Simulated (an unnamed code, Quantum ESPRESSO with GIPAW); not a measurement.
# Polymorphs of LaF3 and their 19F parameters

All values are calculated: GIPAW with PBEsol, plane-wave PAW files from pslibrary 1.0.0 recipes, without spin-orbit coupling (Quantum ESPRESSO with GIPAW, a patched development version). Shifts follow from reference lines fitted to measured solids with this functional and these files. 19F bound to cations with low empty d or f shells (Ca, Sc, Ti, La and kin; for O also their heavier kin), which semilocal functionals deshield too much: δ = (44.2 − σ) / 1.409, zero at CFCl3, fitted to 5 measured values, from CaF2, LaF3 and ScF3, with a scatter of 5.3 ppm r.m.s., on σ without the shape term. Kinds of site that fitted badly were split off after the misses were seen, so the scatter is that of the points kept. Spans are on the shift scale, from tensors without the shape term.

Some cells are computed entries of the Materials Project and may be hypothetical forms.

2 structures of LaF3 from crystal databases, some of which may be hypothetical or stable only far from ambient conditions:

```tsv
form	space group	atoms in the primitive cell	its edges (Å)	geometry	F sites
A	P-3c1 (Fluocerite-(La))	24	7.19, 7.19, 7.37	atoms relaxed	bound to La3 (4 atoms); bound to La3 (2 atoms); bound to La4 (12 atoms)
B	Fm-3m	4	4.08, 4.08, 4.08	atoms and cell relaxed	bound to La4 (2 atoms); bound to La6 (1 atom)
```

One of them gives these 19F lines:

```tsv
δ_iso (ppm)	relative area	span (ppm)
24.0	2	111.4
10.8	1	96.8
-19.1	6	140.1
```

Simulated spectrum: 19F MAS at 62.5 kHz, 7.05 T (282.5 MHz), lines broadened by 2 ppm; rigid lattice, with dipolar and J couplings left out. Its lines over 1.5 % of the strongest:

```tsv
δ (ppm)	area
24.0	0.33
10.8	0.17
-19.1	1.00
```

Q: Which of the structures gives this set of lines?

Form A (P-3c1). The calculated lines of all forms:

```tsv
form	δ_iso (ppm)	relative area	span (ppm)
A	24.0	2	111.4
A	10.8	1	96.8
A	-19.1	6	140.1
B	13.6	2	0.0
B	-44.3	1	0.0
```

What tells it apart: from B, the number of sites (3 against 2).

Wall times in the study that this comes from, which may hold more runs than are used here (PBEsol, LaF3), on shared hosts:

| program | run | atoms | k-mesh | cutoff | hardware | wall time |
| --- | --- | --- | --- | --- | --- | --- |
| unnamed code | SCF and fields at the nuclei | 4 | 5×5×5 | 420 eV | 4 threads of Intel Xeon Platinum 8259CL at 2.50GHz (Skylake/Cascade Lake) | 1.4 s |
| unnamed code | SCF and fields at the nuclei | 24 | 3×3×3 | 420 eV | 8 threads of Arm Neoverse V2 | 3 s |

Each time is that of one step. Some steps read the files of earlier runs, which need not all be listed here.

[Logs are printed without paths, hosts, clocks, repeated set-up lines and the standing remarks that a program may print on its own settings, such as how far it seeks lower states.]

[Hosts, paths, dates, database ids (printed as entryN), source tags and the programs' standing remarks are cut or masked in the printed files.]

[This study's Quantum ESPRESSO runs used a patched development version (8.0dev).]
